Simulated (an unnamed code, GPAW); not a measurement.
**Polarisability and absorbance of two-dimensional GeS (model structure)**

Aim: how much light one layer of GeS (model structure) absorbs, and at which energies. The cell was made here by substitution or stacking, whether or not such a phase is known. The cell is first relaxed with the unnamed code.

Program: GPAW 26.7.0. Level of theory: DFT, revPBE, plane-wave PAW (GPAW data sets), scalar-relativistic, RPA, optical limit. Results are calculated unless marked as measured.

Report form: the programs' logs are mostly left out.

## Step 1: The structure

The cell holds 4 atoms: 2 Ge and 2 S. Cell: a = 4.134 Å, b = 3.605 Å, c = 29.054 Å, α = 90.0°, β = 90.0°, γ = 90.0°. All Se replaced by S in a single layer of GeSe. Vacuum lies along c. The height across the vacuum is the one that the program set for its solve, not the one typed.

As a file:

```cif
data_structure
_symmetry_space_group_name_H-M 'P 1'
_symmetry_Int_Tables_number 1
_cell_length_a 4.1336
_cell_length_b 3.6051
_cell_length_c 29.0545
_cell_angle_alpha 90.000
_cell_angle_beta 90.000
_cell_angle_gamma 90.000
_cell_volume 432.98
loop_
_atom_site_label
_atom_site_type_symbol
_atom_site_fract_x
_atom_site_fract_y
_atom_site_fract_z
_atom_site_occupancy
Ge1 Ge 0.89100 0.00000 0.36846 1
Ge2 Ge 0.39100 0.50000 0.27804 1
S3 S 0.00000 0.00000 0.28750 1
S4 S 0.50000 0.50000 0.35900 1
```

## Step 2: Relaxation

Spectra hang on bond lengths, so the cell is first brought to its minimum.

This step: DFT, revPBE, plane-wave PAW, default files, scalar-relativistic, relaxation (unnamed code).

Input file input.yaml:

```yaml
crystal:
  lattice:
    - [4.133625, 0.0, 0.0]
    - [0.0, 3.605125, 0.0]
    - [0.0, 0.0, 18.78382]
  atoms:
    - { symbol: Ge, position: [0.891, 0.0, 0.56993333] }
    - { symbol: Ge, position: [0.391, 0.5, 0.43006667] }
    - { symbol: S, position: [0.0, 0.0, 0.44470388] }
    - { symbol: S, position: [0.5, 0.5, 0.55529612] }
  periodic: [true, true, false]
kpoints:
  mp_grid: { grid: [6, 6, 1] }
scf:
  occupations: { method: fermi_dirac, width: 0.05 }
hamiltonian:
  xc: revpbe
output:
  forces: true
  stress: true
relax:
  f_tol: 0.02
  max_steps: 50
  cell: {}
```

Started as:

```sh
$ dft run input.yaml --threads 1 --pin off --max-ram 4096MiB --backend cpu --events-out ev --progress --plain --runs-dir out
```

Run time: 4.1 min. Hardware: 1 thread of AMD EPYC 7R43, shared host; peak memory 0.63 GiB.

With the open boundary the program solves in a cell lengthened to 29.1 Å along the normal; volumes below are of that cell.

Relaxation path:

```csv
step,energy less that of the first step (eV),largest force component (eV/Å),volume (Å³)
1,0.0000,0.2530,432.98
2,-0.1431,0.1187,462.91
3,-0.1685,0.0314,477.66
4,-0.1764,0.0715,483.72
5,-0.1816,0.1069,495.36
6,-0.1811,0.1049,502.07
7,-0.1851,0.0194,494.47
8*,-0.1923,0.0199,494.47
9,-0.1947,0.0043,498.52
10,-0.1968,0.0140,508.25
11,-0.1969,0.0043,507.81
12*,-0.1972,0.0044,507.81
```

Relaxation steps marked * repeat the geometry before them on a plane-wave basis chosen anew for their cell, so energy and pressure can jump there. Relaxation step 6 was tried and not accepted.

Forces are held to the 4 operations that the run works with; a distortion that breaks them can't arise in this run.

```csv
cell as run,before,after,change
a (Å),4.134,4.829,+16.8 %
b (Å),3.605,3.619,+0.4 %
```

The atoms that moved most (Å, along periodic axes as changes of fractional coordinates times the final cell, across vacuum about the mean position):

```csv
atom,dx,dy,dz,length
S3,0.128,0.000,0.019,0.129
S4,0.128,0.000,-0.019,0.129
Ge1,-0.128,0.000,-0.012,0.129
Ge2,-0.128,0.000,0.012,0.129
```

The relaxed structure:

```cif
data_structure
_symmetry_space_group_name_H-M 'P 1'
_symmetry_Int_Tables_number 1
_cell_length_a 4.8295
_cell_length_b 3.6190
_cell_length_c 29.0545
_cell_angle_alpha 90.000
_cell_angle_beta 90.000
_cell_angle_gamma 90.000
_cell_volume 507.81
loop_
_atom_site_label
_atom_site_type_symbol
_atom_site_fract_x
_atom_site_fract_y
_atom_site_fract_z
_atom_site_occupancy
Ge1 Ge 0.86448 0.00000 0.36804 1
Ge2 Ge 0.36448 0.50000 0.27847 1
S3 S 0.02652 0.00000 0.28814 1
S4 S 0.52652 0.50000 0.35836 1
```

The relaxation ends with a largest force component of 0.0044 eV/Å.

## Step 3: Ground state

First the ground state: is it a metal or has it a gap?

This step: DFT, revPBE, plane-wave PAW (GPAW data sets), scalar-relativistic, ground state (GPAW 26.7.0).

The cell differs from the one that the last finished run ended in (c 29.054 → 18.784 Å).

Input file gs.py:

```python
from ase import Atoms
from ase.dft.bandgap import bandgap
from gpaw import GPAW, PW, FermiDirac

atoms = Atoms(['Ge', 'Ge', 'S', 'S'],
              cell=[[4.829478351800, 0.000000000000, 0.000000000000],
                    [0.000000000000, 3.619031646600, 0.000000000000],
                    [0.000000000000, 0.000000000000, 18.783820000000]],
              scaled_positions=[[0.864479811200, 0.000000000000, 0.569271988400],
                                [0.364479811200, 0.500000000000, 0.430728011600],
                                [0.026520188800, 1.000000000000, 0.445696830200],
                                [0.526520188800, 0.500000000000, 0.554303169800]],
              pbc=[True, True, False])
atoms.calc = GPAW(mode=PW(450), xc='revPBE', kpts={'size': (5, 6, 1), 'gamma': True},
                  occupations=FermiDirac(0.05), maxiter=150, txt='gs.txt')
print('energy (eV)', atoms.get_potential_energy())
print('Fermi level (eV)', atoms.calc.get_fermi_level())
print('valence electrons', atoms.calc.get_number_of_electrons())
print('gap (eV)', bandgap(atoms.calc, output=None)[0])
print('direct gap (eV)', bandgap(atoms.calc, direct=True, output=None)[0])
atoms.calc.write('gs.gpw')
```

Started as:

```sh
$ OMP_NUM_THREADS=1 python gs.py
```

This step gave:

```
energy                 : -17.17 eV
Fermi energy           : -1.490 eV
gap on the k-mesh      : 1.989 eV
direct gap on the mesh : 1.992 eV
electrons              : 20
```

There is a gap, 1.99 eV on this mesh (points off the mesh can give less), so no carriers' term is needed.

## Step 4: Bands for the response

At the fixed density, many empty bands are solved on the mesh of the response, since the spectrum sums over them.

This step: DFT, revPBE, plane-wave PAW (GPAW data sets), scalar-relativistic, bands at fixed density (GPAW 26.7.0).

Input file nscf.py:

```python
from ase.dft.bandgap import bandgap
from gpaw import GPAW, FermiDirac

calc = GPAW('gs.gpw').fixed_density(kpts={'size': (12, 16, 1), 'gamma': True}, nbands=67, convergence={'bands': 61},
                                    occupations=FermiDirac(0.001), txt='nscf.txt')
print('gap (eV)', bandgap(calc, output=None)[0])
print('direct gap (eV)', bandgap(calc, direct=True, output=None)[0])
print('top band over the Fermi level (eV)', min(calc.get_eigenvalues(kpt=k)[60] for k in range(len(calc.get_ibz_k_points()))) - calc.get_fermi_level())
calc.write('full.gpw', mode='all')
```

Started as:

```sh
$ OMP_NUM_THREADS=1 python nscf.py
```

Read-outs, printed or worked out from the files:

* gap on the k-mesh: 1.953 eV

## Step 5: Dielectric function, RPA

Transitions between filled and empty bands, summed over the zone, give the optical response, so mesh, band count and broadening shape it.

The induced potential is part of this response.

This step: DFT, revPBE, plane-wave PAW (GPAW data sets), scalar-relativistic, RPA, optical limit (GPAW 26.7.0).

Input file df.py:

```python
from gpaw.response.df import DielectricFunction

df = DielectricFunction('full.gpw', frequencies={'type': 'nonlinear', 'domega0': 0.03, 'omega2': 8},
                        ecut=50,
                        eta=0.1,
                        nbands=61,
                        truncation='2D',
                        txt='df.txt')
for direction in ['x', 'y', 'z']:
    df.get_polarizability(xc='RPA', direction=direction, filename=f'df_{direction}.csv')
```

Started as:

```sh
$ OMP_NUM_THREADS=1 python df.py
```

Numbers from this step:

- static polarisability along x: 2.850 Å
- strongest absorbance peak: 5.003 eV
- peak absorbance: 12.49 %

Some rows of df_x.csv (energy; Re and Im without local fields; Re and Im with them):

```text
0.000000, 3.605465, -0.000000, 2.850419, -0.000000
0.460735, 3.658239, 0.023575, 2.892271, 0.018722
0.943989, 3.846019, 0.057322, 3.041987, 0.045915
1.451455, 4.291683, 0.134570, 3.402363, 0.109968
1.984998, 5.453496, 1.082701, 4.379263, 0.912231
2.546682, 5.669601, 2.144846, 4.260850, 1.867018
3.138794, 3.504951, 3.619141, 2.120667, 2.947290
3.763875, 3.175791, 4.570314, 2.411491, 3.177681
4.424758, 2.871507, 6.766240, 2.387690, 4.182578
5.124608, -1.373107, 4.913946, -0.282301, 4.124027
5.866977, -1.714342, 3.766777, -0.604019, 2.899104
6.655862, -1.598866, 2.862467, -0.593276, 2.477464
7.495775, -1.524601, 1.593105, -1.059299, 1.699345
8.391833, -0.796612, 1.164831, -0.530186, 0.871141
9.349861, -1.202961, 1.165462, -0.812410, 1.169694
10.376517, -0.845403, 1.056037, -0.606093, 0.788029
11.479449, -1.150302, 0.883056, -0.517523, 0.842809
12.667487, -0.974617, 0.384768, -0.702101, 0.697251
13.950874, -0.733169, 0.219608, -0.698665, 0.426761
15.341572, -0.569668, 0.210402, -0.514028, 0.271109
```

The absorbance of the free sheet has structure finer than the step of the table below, so its rows give means over 0.5 eV, whole bins alone (the curve runs from 0 to 16.1 eV). Peaks (eV: height): E ∥ x 2.90: 6.30, 4.61: 12.1, 4.98: 12.4, 6.76: 9.85, 9.15: 7.96; E ∥ y 4.61: 19.3.

Values under the direct gap are tails of Lorentzian lines. Table of absorbance of the free sheet by photon energy; means over each step:

```csv
photon energy (eV),E ∥ x (%),E ∥ y (%)
0.5,0.00726,0.00533
1.0,0.0340,0.0223
1.5,0.132,0.0603
2.0,1.23,0.155
2.5,3.04,0.551
3.0,5.65,3.85
3.5,5.57,7.59
4.0,7.13,11.9
4.5,10.7,17.6
5.0,11.4,15.0
5.5,9.77,14.4
6.0,9.65,11.8
6.5,8.93,8.44
7.0,8.24,6.64
7.5,7.45,6.25
8.0,5.03,5.96
8.5,4.65,5.23
9.0,7.13,5.05
9.5,6.19,4.91
10.0,5.68,5.22
10.5,5.03,4.72
11.0,5.34,4.80
11.5,5.72,4.22
12.0,6.23,3.64
12.5,5.82,3.55
13.0,5.07,3.05
13.5,4.60,3.15
14.0,3.57,2.87
14.5,3.01,2.40
15.0,2.65,2.06
15.5,2.49,1.86
```

The Im polarisability per area has structure finer than the step of the table below, so its rows give means over 0.5 eV, whole bins alone (the curve runs from 0 to 16.1 eV). Peaks (eV: height): E ∥ x 2.90: 3.65, 3.76: 3.18, 4.56: 4.74, 4.98: 4.50, 9.15: 1.49; E ∥ y 4.61: 8.28.

Values under the direct gap are tails of Lorentzian lines. Table of Im polarisability per area by photon energy; means over each step:

```csv
photon energy (eV),E ∥ x (Å),E ∥ y (Å),E ∥ z (Å)
0.5,0.0208,0.0154,2.4e-4
1.0,0.0516,0.0341,5.1e-4
1.5,0.134,0.0622,8.3e-4
2.0,0.946,0.120,0.00130
2.5,1.96,0.341,0.00234
3.0,3.15,2.08,0.0114
3.5,2.64,3.70,0.0285
4.0,3.02,5.36,0.0267
4.5,4.20,7.57,0.0328
5.0,4.07,5.60,0.0386
5.5,3.10,4.85,0.0436
6.0,2.81,3.56,0.0509
6.5,2.38,2.24,0.0732
7.0,2.03,1.60,0.0725
7.5,1.69,1.40,0.0686
8.0,1.04,1.25,0.0757
8.5,0.900,1.02,0.140
9.0,1.34,0.931,0.199
9.5,1.10,0.854,0.187
10.0,0.947,0.867,0.179
10.5,0.794,0.741,0.181
11.0,0.807,0.721,0.198
11.5,0.830,0.603,0.221
12.0,0.870,0.495,0.216
12.5,0.778,0.463,0.208
13.0,0.647,0.380,0.225
13.5,0.562,0.378,0.283
14.0,0.416,0.333,0.360
14.5,0.337,0.266,0.399
15.0,0.285,0.221,0.457
15.5,0.259,0.193,0.532
```

Table of Re polarisability per area by photon energy:

```csv
photon energy (eV),E ∥ x (Å),E ∥ y (Å),E ∥ z (Å)
0.0,2.85,3.03,0.359
0.5,2.90,3.07,0.360
1.0,3.07,3.19,0.362
1.5,3.46,3.42,0.365
2.0,4.36,3.84,0.370
2.5,4.09,4.68,0.378
3.0,2.77,5.97,0.395
3.5,2.65,5.15,0.391
4.0,2.62,4.16,0.388
4.5,2.07,2.35,0.397
5.0,0.447,-1.05,0.405
5.5,-0.128,-1.31,0.417
6.0,-0.570,-2.59,0.431
6.5,-0.530,-2.10,0.428
7.0,-0.953,-1.71,0.430
7.5,-1.06,-1.25,0.450
8.0,-0.986,-1.28,0.479
8.5,-0.477,-1.09,0.538
9.0,-0.322,-1.03,0.460
9.5,-0.697,-0.823,0.429
10.0,-0.584,-0.788,0.446
10.5,-0.567,-0.811,0.451
11.0,-0.471,-0.797,0.472
11.5,-0.517,-0.803,0.465
12.0,-0.554,-0.730,0.462
12.5,-0.696,-0.764,0.489
13.0,-0.685,-0.633,0.528
13.5,-0.706,-0.586,0.600
14.0,-0.694,-0.638,0.582
14.5,-0.603,-0.563,0.594
15.0,-0.541,-0.516,0.595
15.5,-0.499,-0.469,0.608
16.0,-0.453,-0.410,0.609
```

## Step 6: Outcome

* static polarisability along x: 2.85 Å
* strongest absorbance peak: 5.00 eV
* peak absorbance: 12.5 %

In words: At this level (revPBE, RPA) the GeS sheet has a static in-plane polarisability of 2.85 Å and absorbs 2.5 % of green light at normal incidence (E ∥ x). In the base run the highest peak of the absorbance is 12.5 % of normally incident light, at 5.00 eV (E ∥ x, up to 16 eV). On the mesh the gap is 1.95 eV and the least direct gap 1.99 eV. Excitons and phonon-assisted transitions are missing; revPBE gaps are as a rule too small, which pulls the onset down and the polarisability up. The sum runs over mesh points, so small or evenly spaced maxima can still be ripples of the mesh. The curves end at 16 eV, about where the summed bands run out. GPAW gives the polarisability directly, with the Coulomb interaction cut off across the sheet. Besides steps told in other documents, this task had 1 step that the program refused or didn't finish; those not told in a step above aren't shown.

[Machine, clock and banner lines and Python warnings are left out of the logs.]

[Logs are printed without paths, hosts, clocks, repeated set-up lines and the standing remarks that a program may print on its own settings, such as how far it seeks lower states.]

[Hosts, paths, dates, database ids (printed as entryN), source tags and the programs' standing remarks are cut or masked in the printed files.]
